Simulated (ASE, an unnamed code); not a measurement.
# Convergence of a linear-scaling basis for YB4Mo with scattered vacancies (1533 atoms), part 2 of 3

Aim: test how closely localised support functions follow the reference on YB4Mo with scattered vacancies (1533 atoms), and at what cost. A setting counts as converged where the r.m.s. difference of forces stays under 1 % of the r.m.s. force.

unnamed code; Kohn-Sham DFT, PBE, PAW (set soft_2), plane waves.

The cell: 256 Y, 1021 B and 256 Mo. The main run has no spin polarisation. The Brillouin zone is sampled at Γ only, in a cell whose shortest periodic width is 23 Å.

So far. Step 3 (Support functions medium): Forces differ from the reference by 1.0 meV/Å r.m.s., 0.078 % of their size, well within a tolerance of 1 %; the energy by -1.5 meV/atom. The two runs also began from different starting densities, which bears on cycles and time. Step 4 (Support functions low): Forces differ from the reference by 1.0 meV/Å r.m.s., 0.079 % of their size, well within a tolerance of 1 %; the energy by -1.5 meV/atom.

### Step 5. Support functions high

With localised support functions most steps grow linearly with size, though the diagonalisation grows faster unless the density matrix is cut; this run measures error and cost at this size. The level high gives here a grid of 144×144×150 points and a radius of 4.13 Å.

This step: Kohn-Sham DFT, PBE, PAW (set soft_2), localised support functions (high) (unnamed code).

File input.yaml:

```yaml
crystal:
  lattice:
    - [24.064, 0.0, 0.0]
    - [0.0, 23.3, 0.0]
    - [0.0, 0.0, 28.784]
  atoms:
    [... the 1533 atom lines of step 2 ...]
kpoints:
  mp_grid: { grid: [1, 1, 1] }
hamiltonian:
  xc: pbe
scf:
  occupations: { method: gaussian, width: 0.05 }
  eigensolver: { kind: { support_functions: { accuracy: high } } }
  max_iter: 150
output:
  forces: true
```

The run is started by

```
dft run input.yaml --threads 32 --pin off --max-ram 92160MiB --backend cuda --events-out ev --progress --plain --runs-dir out --max-vram 78GiB
```

Numbers of over 12 decimals in the logs are rounded to 6 here.

Output:

```text
[...]
GPU FFT provider: cuFFT
GPU libraries: cuBLAS 13.8.1, cuFFT 12.4.0, cuSOLVER 12.3.2
[...]
Crystal: 1533 atoms, lattice volume = 16138.936 Å³
Basis set: ecut = 420 eV, 315397 PW (Γ), exchange–correlation on 360×360×400 points (8 copies of the dense FFT grid, shifted against one another)
Bands: 5678, of which v1, the nominal top of the filled ones, is band 4732 counted from 1 (4731 counted from 0)
Symmetry: 1 space group operations
k-points: 1
[...]
GPU buffer pool allocated for 6480000 grid points (all kernels)
Eigensolver: Support functions (high, 144×144×150 points, laid for a spacing of at most 0.192795 Å, radius 4.133600 Å, 0 species' potentials softened for the grid, 3 wholly corrected for its errors in the mean over positions, 3 with the egg-box correction, energy correction by stochastic trace)
[...]
SCF iter   1: F=—  HF=-2415316.659738 eV  |F-HF|=—  |Δ(HF+E_count)|=         —  Δρ=1.52e-1  dr2=8.18e3  ethr=1.00e-1
[...]
SCF iter  18: F=—  HF=-2413968.056831 eV  |F-HF|=—  |Δ(HF+E_count)|=   3.64e-3  Δρ=7.51e-7  dr2=6.35e-8  ethr=1.00e-12  κ⁻¹=2.1e-5(r=7)
SCF iter  19: F=-2413968.063798 eV  HF=-2413968.063798 eV  |F-HF|=6.19e-8  |Δ(HF+E_count)|=   6.97e-3  Δρ=1.22e-6  dr2=1.35e-7  ethr=1.00e-12
SCF 1 converged in 19 iterations: F = -2413968.146130 eV  dr2 = 1.35e-7
[...]
SCF converged after 19 iterations
[...]
Free energy (F): -2413968.146130 eV
[...]
Internal energy: -2413967.926794 eV  (E = F + TS)
E sigma→0 (E₀):  -2413968.036462 eV
Entropy (-TS):   -0.219336 eV (-0.143 meV/atom)
Fermi energy:    14.760498 eV
[...]
Σ components = -2413968.146130   (vs F -2413968.146130, Δ=0.00e0)
--- Forces (eV/Å), atoms counted from 1 ---
[... 1533 lines of forces left out ...]
  max |Σ_I F_I| component: 4.78e-3 eV/Å
--- Band table (eV) ---
[... left out ...]
[...]
```

The job ended after 85 s (1 × NVIDIA GB200 with 32 threads of Arm Neoverse V2, shared host; peak memory 5.2 GiB; 2.3 min of CPU time).

That memory is the host's; the program planned up to 59.1 GiB on the GPU.

The program notes that the correction for the support functions is uncertain.

Keys that differ from the reference: support_functions.accuracy = "high" and scf.max_iter = 150.

Forces differ from the reference by 0.7 meV/Å r.m.s., 0.053 % of their size, well within a tolerance of 1 %; the energy by -1.3 meV/atom. The two runs also began from different starting densities, which bears on cycles and time.

### Step 6. Support functions medium, spacing 0.444 Å (grid laid 0.431 Å)

The grid spacing sets how fine a wave the support functions can hold. The typed value is an upper bound: the grid laid has 60×54×72 points, 0.431 Å apart at most.

This step: Kohn-Sham DFT, PBE, PAW (set soft_2), localised support functions (medium) (unnamed code).

input.yaml, the sections that differ from step 5:

```yaml
scf:
  occupations: { method: gaussian, width: 0.05 }
  eigensolver: { kind: { support_functions: { accuracy: medium, spacing: 0.444 } } }
  max_iter: 150
# crystal, kpoints, hamiltonian, output: as in step 5
```

Output:

```text
[...]
GPU FFT provider: cuFFT
GPU libraries: cuBLAS 13.8.1, cuFFT 12.4.0, cuSOLVER 12.3.2
[...]
Crystal: 1533 atoms, lattice volume = 16138.936 Å³
Basis set: ecut = 420 eV, 315397 PW (Γ), exchange–correlation on 324×320×400 points (8 copies of the dense FFT grid, shifted against one another)
Bands: 5678, of which v1, the nominal top of the filled ones, is band 4732 counted from 1 (4731 counted from 0)
Symmetry: 1 space group operations
k-points: 1
[...]
GPU buffer pool allocated for 5184000 grid points (all kernels)
[...]
SCF iter   1: F=—  HF=-2414934.387831 eV  |F-HF|=—  |Δ(HF+E_count)|=         —  Δρ=1.56e-1  dr2=8.20e3  ethr=1.00e-1
[...]
SCF iter  16: F=-2413974.356215 eV  HF=-2413974.356218 eV  |F-HF|=3.36e-6  |Δ(HF+E_count)|=   3.17e-7  Δρ=2.57e-6  dr2=3.68e-6  ethr=1.19e-10
SCF 1 converged in 16 iterations: F = -2413975.491054 eV  dr2 = 3.68e-6
[...]
SCF converged after 16 iterations
[...]
Free energy (F): -2413975.491054 eV
[...]
Internal energy: -2413975.262802 eV  (E = F + TS)
E sigma→0 (E₀):  -2413975.376928 eV
Entropy (-TS):   -0.228253 eV (-0.149 meV/atom)
Fermi energy:    14.784241 eV
[...]
--- Forces (eV/Å), atoms counted from 1 ---
[... 1533 lines of forces left out ...]
  max |Σ_I F_I| component: 3.77e0 eV/Å
--- Band table (eV) ---
[... left out ...]
[...]
```

Wall time 63 s (1 × NVIDIA GB200 with 32 threads); peak memory 3.6 GiB.

That memory is the host's; the program planned up to 31.6 GiB on the GPU.

The program notes that the forces don't sum to zero within tolerance and the grid leaves an egg-box force.

Forces differ from the reference by 208 meV/Å r.m.s., 16 % of their size, far over a tolerance of 1 %; the energy by -6.1 meV/atom. The two runs also began from different starting densities, which bears on cycles and time. The setting is coarser than the default on purpose.

### Step 7. Support functions medium, spacing 0.37 Å (grid laid 0.334 Å)

The grid spacing sets how fine a wave the support functions can hold. The typed value is an upper bound: the grid laid has 72×72×90 points, 0.334 Å apart at most.

input.yaml, the sections that differ from step 6:

```yaml
scf:
  occupations: { method: gaussian, width: 0.05 }
  eigensolver: { kind: { support_functions: { accuracy: medium, spacing: 0.37 } } }
  max_iter: 150
# crystal, kpoints, hamiltonian, output: as in step 6
```

Output:

```text
[...]
GPU FFT provider: cuFFT
GPU libraries: cuBLAS 13.8.1, cuFFT 12.4.0, cuSOLVER 12.3.2
[...]
Crystal: 1533 atoms, lattice volume = 16138.936 Å³
Basis set: ecut = 420 eV, 315397 PW (Γ), exchange–correlation on 324×320×400 points (8 copies of the dense FFT grid, shifted against one another)
Bands: 5678, of which v1, the nominal top of the filled ones, is band 4732 counted from 1 (4731 counted from 0)
Symmetry: 1 space group operations
k-points: 1
[...]
GPU buffer pool allocated for 5184000 grid points (all kernels)
[...]
SCF iter   1: F=—  HF=-2415180.064278 eV  |F-HF|=—  |Δ(HF+E_count)|=         —  Δρ=1.53e-1  dr2=8.21e3  ethr=1.00e-1
[...]
SCF iter  14: F=-2413987.862030 eV  HF=-2413987.862032 eV  |F-HF|=1.96e-6  |Δ(HF+E_count)|=   3.53e-7  Δρ=2.21e-6  dr2=2.28e-6  ethr=1.04e-10
SCF 1 converged in 14 iterations: F = -2413988.644385 eV  dr2 = 2.28e-6
[...]
SCF converged after 14 iterations
[...]
Free energy (F): -2413988.644385 eV
[...]
Internal energy: -2413988.436825 eV  (E = F + TS)
E sigma→0 (E₀):  -2413988.540605 eV
Entropy (-TS):   -0.207560 eV (-0.135 meV/atom)
Fermi energy:    14.771648 eV
[...]
--- Forces (eV/Å), atoms counted from 1 ---
[... 1533 lines of forces left out ...]
  max |Σ_I F_I| component: 1.19e0 eV/Å
--- Band table (eV) ---
[... left out ...]
[...]
```

Wall time 58 s (1 × NVIDIA GB200 with 32 threads); peak memory 4.5 GiB.

That memory is the host's; the program planned up to 29.4 GiB on the GPU.

Forces differ from the reference by 36 meV/Å r.m.s., 2.7 % of their size, over a tolerance of 1 %; the energy by -15 meV/atom. The two runs also began from different starting densities, which bears on cycles and time. The setting is coarser than the default on purpose.

### Step 8. Support functions medium, spacing 0.321 Å (grid laid 0.320 Å)

The grid spacing sets how fine a wave the support functions can hold. The typed value is an upper bound: the grid laid has 90×90×90 points, 0.320 Å apart at most.

input.yaml, the sections that differ from step 7:

```yaml
scf:
  occupations: { method: gaussian, width: 0.05 }
  eigensolver: { kind: { support_functions: { accuracy: medium, spacing: 0.321 } } }
  max_iter: 150
# crystal, kpoints, hamiltonian, output: as in step 7
```

Output:

```text
[...]
GPU FFT provider: cuFFT
GPU libraries: cuBLAS 13.8.1, cuFFT 12.4.0, cuSOLVER 12.3.2
[...]
Crystal: 1533 atoms, lattice volume = 16138.936 Å³
Basis set: ecut = 420 eV, 315397 PW (Γ), exchange–correlation on 324×320×400 points (8 copies of the dense FFT grid, shifted against one another)
Bands: 5678, of which v1, the nominal top of the filled ones, is band 4732 counted from 1 (4731 counted from 0)
Symmetry: 1 space group operations
k-points: 1
[...]
GPU buffer pool allocated for 5184000 grid points (all kernels)
[...]
SCF iter   1: F=—  HF=-2415236.871345 eV  |F-HF|=—  |Δ(HF+E_count)|=         —  Δρ=1.53e-1  dr2=8.23e3  ethr=1.00e-1
[...]
SCF iter   9: F=-2413970.777553 eV  HF=-2413970.777555 eV  |F-HF|=1.49e-6  |Δ(HF+E_count)|=   1.09e-1  Δρ=5.90e-6  dr2=5.50e-6  ethr=5.83e-10
SCF 1 converged in 9 iterations: F = -2413971.736527 eV  dr2 = 5.50e-6
[...]
SCF converged after 9 iterations
[...]
Free energy (F): -2413971.736527 eV
[...]
Internal energy: -2413971.529033 eV  (E = F + TS)
E sigma→0 (E₀):  -2413971.632780 eV
Entropy (-TS):   -0.207494 eV (-0.135 meV/atom)
Fermi energy:    14.766154 eV
[...]
--- Forces (eV/Å), atoms counted from 1 ---
[... 1533 lines of forces left out ...]
  max |Σ_I F_I| component: 2.90e-1 eV/Å
--- Band table (eV) ---
[... left out ...]
[...]
```

It took 38 s on 1 × NVIDIA GB200 with 32 threads; peak memory 4.4 GiB; 76 s of CPU time.

That memory is the host's; the program planned up to 30.6 GiB on the GPU.

Forces differ from the reference by 18 meV/Å r.m.s., 1.3 % of their size, over a tolerance of 1 %; the energy by -3.7 meV/atom. The two runs also began from different starting densities, which bears on cycles and time. The setting is coarser than the default on purpose.

### Step 9. Support functions medium, spacing 0.284 Å (grid laid 0.267 Å)

The grid spacing sets how fine a wave the support functions can hold. The typed value is an upper bound: the grid laid has 90×90×108 points, 0.267 Å apart at most.

input.yaml, the sections that differ from step 8:

```yaml
scf:
  occupations: { method: gaussian, width: 0.05 }
  eigensolver: { kind: { support_functions: { accuracy: medium, spacing: 0.284 } } }
  max_iter: 150
# crystal, kpoints, hamiltonian, output: as in step 8
```

Output:

```text
[...]
GPU FFT provider: cuFFT
GPU libraries: cuBLAS 13.8.1, cuFFT 12.4.0, cuSOLVER 12.3.2
[...]
Crystal: 1533 atoms, lattice volume = 16138.936 Å³
Basis set: ecut = 420 eV, 315397 PW (Γ), exchange–correlation on 324×320×400 points (8 copies of the dense FFT grid, shifted against one another)
Bands: 5678, of which v1, the nominal top of the filled ones, is band 4732 counted from 1 (4731 counted from 0)
Symmetry: 1 space group operations
k-points: 1
[...]
GPU buffer pool allocated for 5184000 grid points (all kernels)
[...]
SCF iter   1: F=—  HF=-2415265.522330 eV  |F-HF|=—  |Δ(HF+E_count)|=         —  Δρ=1.52e-1  dr2=8.23e3  ethr=1.00e-1
[...]
SCF iter   8: F=—  HF=-2413968.129969 eV  |F-HF|=—  |Δ(HF+E_count)|=   1.45e-1  Δρ=1.84e-5  dr2=5.69e-5  ethr=7.44e-9  κ⁻¹=8.5e-7(r=6)
SCF iter   9: F=-2413968.234403 eV  HF=-2413968.234404 eV  |F-HF|=1.37e-6  |Δ(HF+E_count)|=   1.04e-1  Δρ=5.97e-6  dr2=5.45e-6  ethr=6.02e-10
SCF 1 converged in 9 iterations: F = -2413969.147089 eV  dr2 = 5.45e-6
[...]
SCF converged after 9 iterations
[...]
Free energy (F): -2413969.147089 eV
[...]
Internal energy: -2413968.930579 eV  (E = F + TS)
E sigma→0 (E₀):  -2413969.038834 eV
Entropy (-TS):   -0.216510 eV (-0.141 meV/atom)
Fermi energy:    14.762604 eV
[...]
Σ components = -2413969.147089   (vs F -2413969.147089, Δ=0.00e0)
--- Forces (eV/Å), atoms counted from 1 ---
[... 1533 lines of forces left out ...]
  max |Σ_I F_I| component: 1.55e-2 eV/Å
--- Band table (eV) ---
[... left out ...]
[...]
```

It took 35 s on 1 × NVIDIA GB200 with 32 threads; peak memory 4.3 GiB; 73 s of CPU time.

That memory is the host's; the program planned up to 29.5 GiB on the GPU.

Keys that differ from the reference: support_functions.accuracy = "medium", support_functions.spacing = 0.284 and scf.max_iter = 150.

Forces differ from the reference by 2.3 meV/Å r.m.s., 0.18 % of their size, well within a tolerance of 1 %; the energy by -2.0 meV/atom. The two runs also began from different starting densities, which bears on cycles and time.

### Step 10. Support functions medium, spacing 0.222 Å (grid laid 0.216 Å)

The grid spacing sets how fine a wave the support functions can hold. The typed value is an upper bound: the grid laid has 120×108×144 points, 0.216 Å apart at most.

input.yaml, the sections that differ from step 9:

```yaml
scf:
  occupations: { method: gaussian, width: 0.05 }
  eigensolver: { kind: { support_functions: { accuracy: medium, spacing: 0.222 } } }
  max_iter: 150
# crystal, kpoints, hamiltonian, output: as in step 9
```

Output:

```text
[...]
GPU FFT provider: cuFFT
GPU libraries: cuBLAS 13.8.1, cuFFT 12.4.0, cuSOLVER 12.3.2
[...]
Crystal: 1533 atoms, lattice volume = 16138.936 Å³
Basis set: ecut = 420 eV, 315397 PW (Γ), exchange–correlation on 324×320×400 points (8 copies of the dense FFT grid, shifted against one another)
Bands: 5678, of which v1, the nominal top of the filled ones, is band 4732 counted from 1 (4731 counted from 0)
Symmetry: 1 space group operations
k-points: 1
[...]
GPU buffer pool allocated for 5184000 grid points (all kernels)
[...]
SCF iter   1: F=—  HF=-2415306.895830 eV  |F-HF|=—  |Δ(HF+E_count)|=         —  Δρ=1.53e-1  dr2=8.24e3  ethr=1.00e-1
[...]
SCF iter   8: F=—  HF=-2413967.322141 eV  |F-HF|=—  |Δ(HF+E_count)|=   1.15e-1  Δρ=1.95e-5  dr2=6.66e-5  ethr=7.54e-9  κ⁻¹=1.1e-6(r=6)
SCF iter   9: F=-2413967.402902 eV  HF=-2413967.402903 eV  |F-HF|=1.35e-6  |Δ(HF+E_count)|=   8.08e-2  Δρ=6.25e-6  dr2=5.79e-6  ethr=7.04e-10
SCF 1 converged in 9 iterations: F = -2413968.152528 eV  dr2 = 5.79e-6
[...]
SCF converged after 9 iterations
[...]
Free energy (F): -2413968.152528 eV
[...]
Internal energy: -2413967.933645 eV  (E = F + TS)
E sigma→0 (E₀):  -2413968.043087 eV
Entropy (-TS):   -0.218882 eV (-0.143 meV/atom)
Fermi energy:    14.761061 eV
[...]
Σ components = -2413968.152528   (vs F -2413968.152528, Δ=0.00e0)
--- Forces (eV/Å), atoms counted from 1 ---
[... 1533 lines of forces left out ...]
  max |Σ_I F_I| component: 1.23e-1 eV/Å
--- Band table (eV) ---
[... left out ...]
[...]
```

It took 38 s on 1 × NVIDIA GB200 with 32 threads; peak memory 4.1 GiB; 77 s of CPU time.

That memory is the host's; the program planned up to 33.6 GiB on the GPU.

Keys that differ from the reference: support_functions.accuracy = "medium", support_functions.spacing = 0.222 and scf.max_iter = 150.

Forces differ from the reference by 0.71 meV/Å r.m.s., 0.054 % of their size, well within a tolerance of 1 %; the energy by -1.3 meV/atom. The two runs also began from different starting densities, which bears on cycles and time.

### Step 11. Support functions medium, spacing 0.197 Å (grid laid 0.194 Å)

The grid spacing sets how fine a wave the support functions can hold. The typed value is an upper bound: the grid laid has 144×120×150 points, 0.194 Å apart at most.

input.yaml, the sections that differ from step 10:

```yaml
scf:
  occupations: { method: gaussian, width: 0.05 }
  eigensolver: { kind: { support_functions: { accuracy: medium, spacing: 0.197 } } }
  max_iter: 150
# crystal, kpoints, hamiltonian, output: as in step 10
```

Output:

```text
[...]
GPU FFT provider: cuFFT
GPU libraries: cuBLAS 13.8.1, cuFFT 12.4.0, cuSOLVER 12.3.2
[...]
Crystal: 1533 atoms, lattice volume = 16138.936 Å³
Basis set: ecut = 420 eV, 315397 PW (Γ), exchange–correlation on 360×320×400 points (8 copies of the dense FFT grid, shifted against one another)
Bands: 5678, of which v1, the nominal top of the filled ones, is band 4732 counted from 1 (4731 counted from 0)
Symmetry: 1 space group operations
k-points: 1
[...]
GPU buffer pool allocated for 5760000 grid points (all kernels)
[...]
SCF iter   1: F=—  HF=-2415312.769094 eV  |F-HF|=—  |Δ(HF+E_count)|=         —  Δρ=1.53e-1  dr2=8.24e3  ethr=1.00e-1
[...]
SCF iter   8: F=—  HF=-2413967.268227 eV  |F-HF|=—  |Δ(HF+E_count)|=   1.19e-1  Δρ=1.93e-5  dr2=6.47e-5  ethr=7.57e-9  κ⁻¹=1.0e-6(r=6)
SCF iter   9: F=-2413967.352108 eV  HF=-2413967.352109 eV  |F-HF|=1.37e-6  |Δ(HF+E_count)|=   8.39e-2  Δρ=5.96e-6  dr2=5.55e-6  ethr=6.84e-10
SCF 1 converged in 9 iterations: F = -2413968.121925 eV  dr2 = 5.55e-6
[...]
SCF converged after 9 iterations
[...]
Free energy (F): -2413968.121925 eV
[...]
Internal energy: -2413967.902961 eV  (E = F + TS)
E sigma→0 (E₀):  -2413968.012443 eV
Entropy (-TS):   -0.218964 eV (-0.143 meV/atom)
Fermi energy:    14.761062 eV
[...]
Σ components = -2413968.121925   (vs F -2413968.121925, Δ=0.00e0)
--- Forces (eV/Å), atoms counted from 1 ---
[... 1533 lines of forces left out ...]
  max |Σ_I F_I| component: 6.84e-2 eV/Å
--- Band table (eV) ---
[... left out ...]
[...]
```

It took 35 s on 1 × NVIDIA GB200 with 32 threads; peak memory 4 GiB.

That memory is the host's; the program planned up to 36.7 GiB on the GPU.

Keys that differ from the reference: support_functions.accuracy = "medium", support_functions.spacing = 0.197 and scf.max_iter = 150.

Forces differ from the reference by 0.74 meV/Å r.m.s., 0.056 % of their size, well within a tolerance of 1 %; the energy by -1.3 meV/atom. The two runs also began from different starting densities, which bears on cycles and time.

### Step 12. What each setting buys

Differences are against the plane-wave reference (Kohn-Sham DFT, PBE, PAW (set soft_2), plane waves), whose r.m.s. force component is 1.32 eV/Å. Energies are set beside the reference only for runs with its functional, potentials and electron count. Times are for 1 × NVIDIA GB200 with 32 threads of Arm Neoverse V2, shared host. The reference's time includes the DOS, the stress and grids, which some other runs skip.

```csv
run,"Δ force, r.m.s. (meV/Å)",share of r.m.s. force (%),Δ energy (meV/atom),cycles,time,host memory (GiB),planned on the GPU (GiB)
reference,-,-,-,12,12 min,27,39
support functions medium,1.03,0.078,-1.49,14,54 s,4.3,31
support functions low,1.05,0.0791,-1.49,12,48 s,4.2,31
support functions high,0.7,0.0529,-1.34,19,85 s,5.2,59
"support functions medium, spacing 0.444 Å (grid laid 0.431 Å)",208,15.7,-6.13,16,63 s,3.6,32
"support functions medium, spacing 0.37 Å (grid laid 0.334 Å)",36.3,2.74,-14.7,14,58 s,4.5,29
"support functions medium, spacing 0.321 Å (grid laid 0.320 Å)",17.7,1.34,-3.68,9,38 s,4.4,31
"support functions medium, spacing 0.284 Å (grid laid 0.267 Å)",2.34,0.176,-2.00,9,35 s,4.3,30
"support functions medium, spacing 0.222 Å (grid laid 0.216 Å)",0.714,0.0539,-1.35,9,38 s,4.1,34
"support functions medium, spacing 0.197 Å (grid laid 0.194 Å)",0.736,0.0556,-1.33,9,35 s,4.0,37
```

[end of part 2 of 3]

[Logs are printed without paths, hosts, clocks, repeated set-up lines and the standing remarks that a program may print on its own settings, such as how far it seeks lower states.]

[Hosts, paths, dates, database ids (printed as entryN), source tags and the programs' standing remarks are cut or masked in the printed files.]
